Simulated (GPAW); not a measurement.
Planning a run of GPAW 26.7.0 on BaTiO3 (P4mm). The input:

```python
import json
import numpy as np
from gpaw.mpi import world
from gpaw.response.g0w0 import G0W0

gw = G0W0('full.gpw',
    filename='gw',
    kpts=[0, 17],
    bands=(18, 22),
    ecut=np.float64(161.076),
    integrate_gamma='WS',
    ppa=True,
    ecut_extrapolation=True)
gw.calculate()
res = {mode: {k: v for k, v in r.items() if k != 'sigma_eskwn'}
       for mode, r in gw.all_results.items()}

if world.rank == 0:
    with open('result.json', 'w') as f:
        json.dump(res, f, default=lambda x: x.tolist())
```

The database entry behind the starting cell differs from later determinations by our own check (c/a about 0.6 % short), so it need not match the best structure at ambient conditions.

```sh
mpirun -n 4 gpaw python run.py
```

The stored states that it reads are on a 4×4×4 mesh. It takes space group P4mm (No. 99, tetragonal). The conventional cell has a = 4.000 Å, b = 4.000 Å, c = 3.978 Å, α = 90.00°, β = 90.00°, γ = 90.00°. Nearest to Ba lie 12 O at 2.77 to 2.87 Å. Nearest to Ti lie 6 O at 1.87 to 2.10 Å. Nearest to O lie 2 Ti at 1.87 to 2.10 Å and 4 Ba at 2.83 Å. O has 2 Ti at 2.00 Å and 4 Ba at 2.77 to 2.87 Å nearest. Farther neighbours and most contacts between anions are not listed.

How long will it take on 4 MPI ranks of Arm Neoverse V1, shared host, and how much memory?

It took 7.7 min; on shared hardware allow 3.8 min to 15 min. Peak host memory was 1.9 GiB.

The screening grows as filled bands × empty bands × pairs of k points, times the square of the screening basis for the matrix.

[Paths, hosts, dates, memory and timing lines, banners, echoed tables and standing remarks are left out of the program output.]

[Logs are printed without paths, hosts, clocks, repeated set-up lines and the standing remarks that a program may print on its own settings, such as how far it seeks lower states.]

[Runs of the session that timed out or met a known fault of the program may be left out.]

[Hosts, paths, dates, database ids (printed as entryN), source tags and the programs' standing remarks are cut or masked in the printed files.]
